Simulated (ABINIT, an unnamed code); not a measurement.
# PbS (Galena): one start, several treatments of the self-energy

Aim: compare treatments of exchange, screening and correlation for the gap of PbS (Galena).

Calculated with ABINIT 10.8.3; PBE and many-body steps on it, plane waves.

The database entry behind the starting cell differs from later determinations by our own check (about 0.1 % short), so it need not match the best structure at ambient conditions.

## Step 1: The structure

Symmetry: Fm-3m, No. 225, cubic system. Conventional cell: a = 5.931 Å, b = 5.931 Å, c = 5.931 Å, α = 90.00°, β = 90.00°, γ = 90.00°. Pb has 6 S at 2.97 Å nearest. Nearest to S lie 6 Pb at 2.97 Å. Farther neighbours and most contacts between anions are not listed.

Structure file:

```cif
data_structure
_symmetry_space_group_name_H-M 'P 1'
_symmetry_Int_Tables_number 1
_cell_length_a 4.1942
_cell_length_b 4.1942
_cell_length_c 4.1942
_cell_angle_alpha 60.000
_cell_angle_beta 60.000
_cell_angle_gamma 60.000
_cell_volume 52.17
loop_
_atom_site_label
_atom_site_type_symbol
_atom_site_fract_x
_atom_site_fract_y
_atom_site_fract_z
_atom_site_occupancy
Pb1 Pb 0.00000 0.00000 0.00000 1
S2 S 0.50000 0.50000 0.50000 1
```

The cell and positions come from the Crystallography Open Database and are kept as given unless a step says otherwise. Spin-orbit coupling is left out unless a step names it.

## Step 2: Empty states on the mesh, 6×6×6 mesh, 357 bands

This step: ABINIT 10.8.3; DFT, PBE, plane waves, norm-conserving pseudopotentials.

The sums over transitions need many empty states on a uniform mesh; this step solves for them.

run.abi reads:

```
acell 3*1.0 Angstrom
rprim 
  0.000000000000 2.965750000000 2.965750000000
  2.965750000000 -0.000000000000 2.965750000000
  2.965750000000 2.965750000000 0.000000000000
ntypat 2
znucl 82 16
natom 2
typat 1 2
xred 
  0.000000000000 0.000000000000 0.000000000000
  0.500000000000 0.500000000000 0.500000000000
pp_dirpath "pseudos"
pseudos "Pb.upf, S.upf"
ecut 32
ngkpt 6 6 6
nshiftk 1
shiftk 0 0 0
kptopt 1
chksymbreak 0
irdden 1
istwfk *1
nband 357
prtvol 0
optdriver 6
gwr_task "HDIAGO"
paral_kgb 0
occopt 1
indata_prefix "in"
outdata_prefix "out"
tmpdata_prefix "tmp"
```

Run with:

```bash
OMP_NUM_THREADS=1 mpirun -n 8 abinit run.abi > log
```

Output:

```text
.Version 10.8.3 of ABINIT. v10.8.2 released Aug 2026.

 Symmetries : space group Fm -3 m (#225); Bravais cF (face-center cubic)
[... echo of the input left out ...]
== DATASET  1 ==================================================================
-   mpi_nproc: 8, omp_nthreads: 1 (-1 if OMP is not activated)

--- !DatasetInfo
iteration_state: {dtset: 1, }
dimensions: {natom: 2, nkpt: 16, mband: 357, nsppol: 1, nspinor: 1, nspden: 1, mpw: 3071, }
cutoff_energies: {ecut:  32.0, pawecutdg:  -1.0, }
[...]
Direct band gap semiconductor
 Fundamental gap:     0.362 (eV)
   VBM:     7.111 (eV) at k: [ 5.0000E-01,  0.0000E+00,  0.0000E+00]
   CBM:     7.473 (eV) at k: [ 5.0000E-01,  0.0000E+00,  0.0000E+00]
 Direct gap:         0.362 (eV) at k: [ 5.0000E-01,  0.0000E+00,  0.0000E+00]

== END DATASET(S) ==============================================================
================================================================================

 -outvars: echo values of variables after computation  --------
           etotal      0.0000000000E+00
            nband         357
             nkpt          16
          spgroup         225
 [... the other variables as echoed above ...]

 Calculation completed.
```

It took 58 s on 8 MPI ranks of Arm Neoverse V1, shared host; peak memory 4.5 GiB.

This step gave:

```
gap                                                           : 0.3621 eV
k of the valence top                                          : 0.5, 0, 0
k of the conduction bottom                                    : 0.5, 0, 0
least direct gap                                              : 0.3621 eV
k points computed                                             : 16
lowest point of the top converged band, above the valence top : 187.0895 eV
```

On this mesh the gap is 0.362 eV.

The density comes from a self-consistent run that is not shown.

## Step 3: Screening, 6×6×6 mesh, 150 bands, screening to 176.9 eV

The RPA dielectric matrix is built and inverted for each q.

This step: RPA screening on PBE, plane waves, norm-conserving pseudopotentials.

Edit run.abi of step 2 so:

```diff
@@ -20,10 +20,11 @@
 chksymbreak 0
-irdden 1
 istwfk *1
-nband 357
-prtvol 0
-optdriver 6
-gwr_task "HDIAGO"
-paral_kgb 0
 occopt 1
+irdwfk 1
+optdriver 3
+nband 150
+ecuteps 6.5
+inclvkb 2
+awtr 1
+symchi 1
 indata_prefix "in"
```

Output:

```text
.Version 10.8.3 of ABINIT. v10.8.2 released Aug 2026.

 Symmetries : space group Fm -3 m (#225); Bravais cF (face-center cubic)
[... echo of the input left out ...]
== DATASET  1 ==================================================================
-   mpi_nproc: 8, omp_nthreads: 1 (-1 if OMP is not activated)

--- !DatasetInfo
iteration_state: {dtset: 1, }
dimensions: {natom: 2, nkpt: 16, mband: 150, nsppol: 1, nspinor: 1, nspden: 1, mpw: 3071, }
cutoff_energies: {ecut:  32.0, pawecutdg:  -1.0, }
electrons: {nelect:   2.80000000E+01, charge:   0.00000000E+00, occopt:   1.00000000E+00, tsmear:   1.00000000E-02, }

 SCREENING: Calculation of the susceptibility and dielectric matrices

 Based on a program developped by R.W. Godby, V. Olevano, G. Onida, and L. Reining.
 Incorporated in ABINIT by V. Olevano, G.-M. Rignanese, and M. Torrent.
.Using double precision arithmetic ; gwpc =  8

[... cell and pseudopotentials left out ...]
--------------------------------------------------------------------------------

 ==== K-mesh for the wavefunctions ====
 Number of points in the irreducible wedge :    16
[... list of points left out ...]
 Together with 48 symmetry operations and time-reversal symmetry
 yields   216 points in the full Brillouin Zone.

 ==== Q-mesh for the screening function ====
 Number of points in the irreducible wedge :    16
[... list of points left out ...]
 Together with 48 symmetry operations and time-reversal symmetry
 yields   216 points in the full Brillouin Zone.

 setmesh: FFT mesh size selected  =    30x   30x   30
          total number of points  =        27000

 vcoul_init : cutoff-mode = AUXILIARY_FUNCTION
 q-points for optical limit:   1
     1)      0.000010    0.000020    0.000030

- screening: taking advantage of time-reversal symmetry
- Maximum band index for partially occupied states nbvw = 14
- Remaining bands to be divided among processors   nbcw = 136
- Number of bands treated by each node ~17

 Number of electrons calculated from density =   28.0000; Expected =   28.0000
 average of density, n =  0.079529
 r_s =    1.4425
 omega_plasma =   27.2032 [eV]

 calculating chi0 at frequencies [eV] :
  1    0.000000E+00    0.000000E+00
  2    0.000000E+00    2.720317E+01

--------------------------------------------------------------------------------
  q-point number  1        q = ( 0.000000, 0.000000, 0.000000) [r.l.u.]
--------------------------------------------------------------------------------
[... chi0 elements left out ...]
 For q-point:  0.000010 0.000020 0.000030
  dielectric constant =  31.0695
  dielectric constant without local fields =  33.1164

  Average fulfillment of the sum rule on Im[epsilon] for q-point    1 :     80.24  [%]
[... wings left out ...]
  q-point number  2        q = ( 0.166667, 0.000000, 0.000000) [r.l.u.]
--------------------------------------------------------------------------------
[... chi0 elements left out ...]
  Average fulfillment of the sum rule on Im[epsilon] for q-point    2 :     93.25  [%]

 [... 14 further q-points ...]
```

The job ended after 3.7 min (8 MPI ranks; peak memory 2.8 GiB; 30 min of CPU time).

This step gave:

| Quantity | Value |
| --- | --- |
| ε∞ with local fields, on this mesh, along the program's q direction | 31.07 |
| the same without local fields | 33.12 |
| plasma frequency | 27.20 eV |
| plane waves in the screening matrix | 283 |

Local fields lower ε∞ by 6 %.

## Step 4: G0W0, Godby-Needs plasmon pole

The self-energy is evaluated for the states that the input lists, and the levels follow from it, in one-shot runs by the linearised quasiparticle equation.

This step: G0W0 on PBE, plane waves, norm-conserving pseudopotentials.

Edit run.abi of step 3 so:

```diff
@@ -23,8 +23,17 @@
 irdwfk 1
-optdriver 3
+optdriver 4
 nband 150
+gwcalctyp 0
+ecutsigx 32
+symsigma 1
+nkptgw 2
+kptgw 
+  0.5000000000 0.0000000000 0.0000000000
+  0.0000000000 0.0000000000 0.0000000000
+bdgw 
+  12 17
+  12 17
 ecuteps 6.5
-inclvkb 2
-awtr 1
-symchi 1
+irdscr 1
+ppmodel 1
 indata_prefix "in"
```

Output:

```text
.Version 10.8.3 of ABINIT. v10.8.2 released Aug 2026.

 Symmetries : space group Fm -3 m (#225); Bravais cF (face-center cubic)
[... echo of the input left out ...]
== DATASET  1 ==================================================================
-   mpi_nproc: 8, omp_nthreads: 1 (-1 if OMP is not activated)

--- !DatasetInfo
iteration_state: {dtset: 1, }
dimensions: {natom: 2, nkpt: 16, mband: 150, nsppol: 1, nspinor: 1, nspden: 1, mpw: 3071, }
cutoff_energies: {ecut:  32.0, pawecutdg:  -1.0, }
electrons: {nelect:   2.80000000E+01, charge:   0.00000000E+00, occopt:   1.00000000E+00, tsmear:   1.00000000E-02, }

 SIGMA: Calculation of the GW corrections

 Based on a program developped by R.W. Godby, V. Olevano, G. Onida, and L. Reining.
 Incorporated in ABINIT by V. Olevano, G.-M. Rignanese, and M. Torrent.
.Using double precision arithmetic ; gwpc =  8

[... cell and pseudopotentials left out ...]
--------------------------------------------------------------------------------

 ==== K-mesh for the wavefunctions ====
 Number of points in the irreducible wedge :    16
[... list of points left out ...]
 Together with 48 symmetry operations and time-reversal symmetry
 yields   216 points in the full Brillouin Zone.

 ==== Q-mesh for screening function ====
 Number of points in the irreducible wedge :    16
[... list of points left out ...]
 Together with 48 symmetry operations and time-reversal symmetry
 yields   216 points in the full Brillouin Zone.

 vcoul_init : cutoff-mode = AUXILIARY_FUNCTION
 q-points for optical limit:   1
     1)      0.000010    0.000020    0.000030
 setmesh: FFT mesh size selected  =    45x   45x   45
          total number of points  =        91125

 Number of electrons calculated from density =   28.0000; Expected =   28.0000
 average of density, n =  0.079529
 r_s =    1.4425
 omega_plasma =   27.2032 [eV]

 === KS Band Gaps ===
  >>>> For spin  1
   Minimum direct gap =   0.3621 [eV], located at k-point      :   0.5000  0.0000  0.0000
   Fundamental gap    =   0.3621 [eV], Top of valence bands at :   0.5000  0.0000  0.0000
                                       Bottom of conduction at :   0.5000  0.0000  0.0000
 SIGMA fundamental parameters:
 PLASMON POLE MODEL  1
 number of plane-waves for SigmaX                 3071
 number of plane-waves for SigmaC and W            283
 number of plane-waves for wavefunctions          3071
 number of bands                                   150
 number of independent spin polarizations            1
 number of spinorial components                      1
 number of k-points in IBZ                          16
 number of q-points in IBZ                          16
 number of symmetry operations                      48
 number of k-points in BZ                          216
 number of q-points in BZ                          216
 number of frequencies for dSigma/dE                 9
 frequency step for dSigma/dE [eV]                0.25
 number of omega for Sigma on real axis              0
 max omega for Sigma on real axis  [eV]           0.00
 zcut for avoiding poles [eV]                     0.10

 EPSILON^-1 parameters (SCR file):
 dimension of the eps^-1 matrix on file            283
 dimension of the eps^-1 matrix used               283
 number of plane-waves for wavefunctions          3071
 number of bands                                   150
 number of q-points in IBZ                          16
 number of frequencies                               2
 number of real frequencies                          1
 number of imag frequencies                          1

 matrix elements of self-energy operator (all in [eV])

 Perturbative Calculation

--- !SelfEnergy_ee
iteration_state: {dtset: 1, }
kpoint     : [   0.500,    0.000,    0.000, ]
spin       : 1
KS_gap     :    0.362
QP_gap     :    0.648
Delta_QP_KS:    0.285
data: !SigmaeeData |
     Band     E0 <VxcDFT>   SigX SigC(E0)      Z dSigC/dE  Sig(E)    E-E0       E
       12   5.324 -13.031 -15.876   1.959   0.767  -0.303 -13.711  -0.680   4.644
       13   5.324 -13.031 -15.876   1.959   0.767  -0.303 -13.711  -0.680   4.644
       14   7.111 -13.946 -15.143   0.631   0.784  -0.275 -14.390  -0.443   6.668
       15   7.473  -9.983  -6.763  -3.416   0.808  -0.237 -10.141  -0.158   7.315
       16   9.069 -10.964  -7.342  -3.594   0.808  -0.238 -10.941   0.023   9.092
       17   9.069 -10.964  -7.342  -3.594   0.808  -0.238 -10.941   0.023   9.092

--- !SelfEnergy_ee
iteration_state: {dtset: 1, }
kpoint     : [   0.000,    0.000,    0.000, ]
spin       : 1
KS_gap     :    7.387
QP_gap     :    8.244
Delta_QP_KS:    0.858
data: !SigmaeeData |
     Band     E0 <VxcDFT>   SigX SigC(E0)      Z dSigC/dE  Sig(E)    E-E0       E
[...]
15  12.321 -12.027  -7.000  -4.803   0.785  -0.274 -11.851   0.176  12.497
       16  12.321 -12.027  -7.000  -4.803   0.785  -0.274 -11.851   0.176  12.497
       17  12.321 -12.027  -7.000  -4.803   0.785  -0.274 -11.851   0.176  12.497

== END DATASET(S) ==============================================================
================================================================================

 -outvars: echo values of variables after computation  --------
           etotal      0.0000000000E+00
            nband         150
             nkpt          16
          spgroup         225
 [... the other variables as echoed above ...]

 Calculation completed.
```

Elapsed: 26 s, on 8 MPI ranks; peak memory 2.7 GiB.

Numbers from this step:

```yaml
g0w0_gap_on_the_points_computed: 0.6470 eV
starting_gap_on_the_mesh: 0.3621 eV
k_of_the_valence_top: 0.5, 0, 0
k_of_the_conduction_bottom: 0.5, 0, 0
z_at_the_valence_top: 0.784
z_at_the_conduction_bottom: 0.808
least_direct_g0w0_gap_on_the_computed_points: 0.6470 eV
```

The gap on the mesh goes from 0.36 eV to 0.65 eV, a correction of +0.28 eV.

## Step 5: G0W0, Engel-Farid plasmon pole

Edit run.abi of step 4 so:

```diff
@@ -37,3 +37,3 @@
 irdscr 1
-ppmodel 1
+ppmodel 4
 indata_prefix "in"
```

Output:

```text
.Version 10.8.3 of ABINIT. v10.8.2 released Aug 2026.

 Symmetries : space group Fm -3 m (#225); Bravais cF (face-center cubic)
[... echo of the input left out ...]
== DATASET  1 ==================================================================
-   mpi_nproc: 8, omp_nthreads: 1 (-1 if OMP is not activated)

--- !DatasetInfo
iteration_state: {dtset: 1, }
dimensions: {natom: 2, nkpt: 16, mband: 150, nsppol: 1, nspinor: 1, nspden: 1, mpw: 3071, }
cutoff_energies: {ecut:  32.0, pawecutdg:  -1.0, }
electrons: {nelect:   2.80000000E+01, charge:   0.00000000E+00, occopt:   1.00000000E+00, tsmear:   1.00000000E-02, }

 SIGMA: Calculation of the GW corrections

 Based on a program developped by R.W. Godby, V. Olevano, G. Onida, and L. Reining.
 Incorporated in ABINIT by V. Olevano, G.-M. Rignanese, and M. Torrent.
.Using double precision arithmetic ; gwpc =  8

[... cell and pseudopotentials left out ...]
--------------------------------------------------------------------------------

 ==== K-mesh for the wavefunctions ====
 Number of points in the irreducible wedge :    16
[... list of points left out ...]
 Together with 48 symmetry operations and time-reversal symmetry
 yields   216 points in the full Brillouin Zone.

 ==== Q-mesh for screening function ====
 Number of points in the irreducible wedge :    16
[... list of points left out ...]
 Together with 48 symmetry operations and time-reversal symmetry
 yields   216 points in the full Brillouin Zone.

 vcoul_init : cutoff-mode = AUXILIARY_FUNCTION
 q-points for optical limit:   1
     1)      0.000010    0.000020    0.000030
 setmesh: FFT mesh size selected  =    45x   45x   45
          total number of points  =        91125

 Number of electrons calculated from density =   28.0000; Expected =   28.0000
[...]
number of omega for Sigma on real axis              0
 max omega for Sigma on real axis  [eV]           0.00
 zcut for avoiding poles [eV]                     0.10

 EPSILON^-1 parameters (SCR file):
 dimension of the eps^-1 matrix on file            283
 dimension of the eps^-1 matrix used               283
 number of plane-waves for wavefunctions          3071
 number of bands                                   150
 number of q-points in IBZ                          16
 number of frequencies                               2
 number of real frequencies                          1
 number of imag frequencies                          1

 matrix elements of self-energy operator (all in [eV])

 Perturbative Calculation

--- !SelfEnergy_ee
iteration_state: {dtset: 1, }
kpoint     : [   0.500,    0.000,    0.000, ]
spin       : 1
KS_gap     :    0.362
QP_gap     :    0.688
Delta_QP_KS:    0.326
data: !SigmaeeData |
     Band     E0 <VxcDFT>   SigX SigC(E0)      Z dSigC/dE  Sig(E)    E-E0       E
       12   5.324 -13.031 -15.876   1.827   0.766  -0.305 -13.811  -0.780   4.545
       13   5.324 -13.031 -15.876   1.827   0.766  -0.305 -13.811  -0.780   4.545
       14   7.111 -13.946 -15.143   0.392   0.786  -0.273 -14.578  -0.631   6.480
[...]
--- !SelfEnergy_ee
iteration_state: {dtset: 1, }
kpoint     : [   0.000,    0.000,    0.000, ]
spin       : 1
KS_gap     :    7.387
QP_gap     :    8.204
Delta_QP_KS:    0.817
data: !SigmaeeData |
     Band     E0 <VxcDFT>   SigX SigC(E0)      Z dSigC/dE  Sig(E)    E-E0       E
[...]
16  12.321 -12.027  -7.000  -4.993   0.787  -0.271 -12.000   0.027  12.348
       17  12.321 -12.027  -7.000  -4.993   0.787  -0.271 -12.000   0.027  12.348

== END DATASET(S) ==============================================================
================================================================================

 -outvars: echo values of variables after computation  --------
           etotal      0.0000000000E+00
            nband         150
             nkpt          16
          spgroup         225
 [... the other variables as echoed above ...]

 Calculation completed.
```

The job ended after 12 s (8 MPI ranks; peak memory 2.5 GiB; 98 s of CPU time).

Numbers from this step:

```
G0W0 gap on the points computed              : 0.6880 eV
starting gap on the mesh                     : 0.3621 eV
k of the valence top                         : 0.5, 0, 0
k of the conduction bottom                   : 0.5, 0, 0
Z at the valence top                         : 0.786
Z at the conduction bottom                   : 0.814
least direct G0W0 gap on the computed points : 0.6880 eV
```

Against G0W0 in ABINIT (6×6×6 mesh, 150 bands, screening to 176.9 eV, Godby-Needs plasmon pole), the gap moves by +0.041 eV.

(Part 1 of 2 ends here.)

[Paths, hosts, dates, memory and timing lines, banners, echoed tables and standing remarks are left out of the program output.]

[Logs are printed without paths, hosts, clocks, repeated set-up lines and the standing remarks that a program may print on its own settings, such as how far it seeks lower states.]

[Runs of the session that timed out or met a known fault of the program may be left out.]

[Hosts, paths, dates, database ids (printed as entryN), source tags and the programs' standing remarks are cut or masked in the printed files.]

[G0W0 gaps are taken among the corrected bands and points alone; a level outside them can change the order at an edge.]

[Where the unnamed code stands beside ABINIT at settings called matched, ABINIT's density can come from a denser mesh and the files from another edition; pairs whose starting gaps differed by over 0.03 eV were left out, so agreement reads better than it is.]
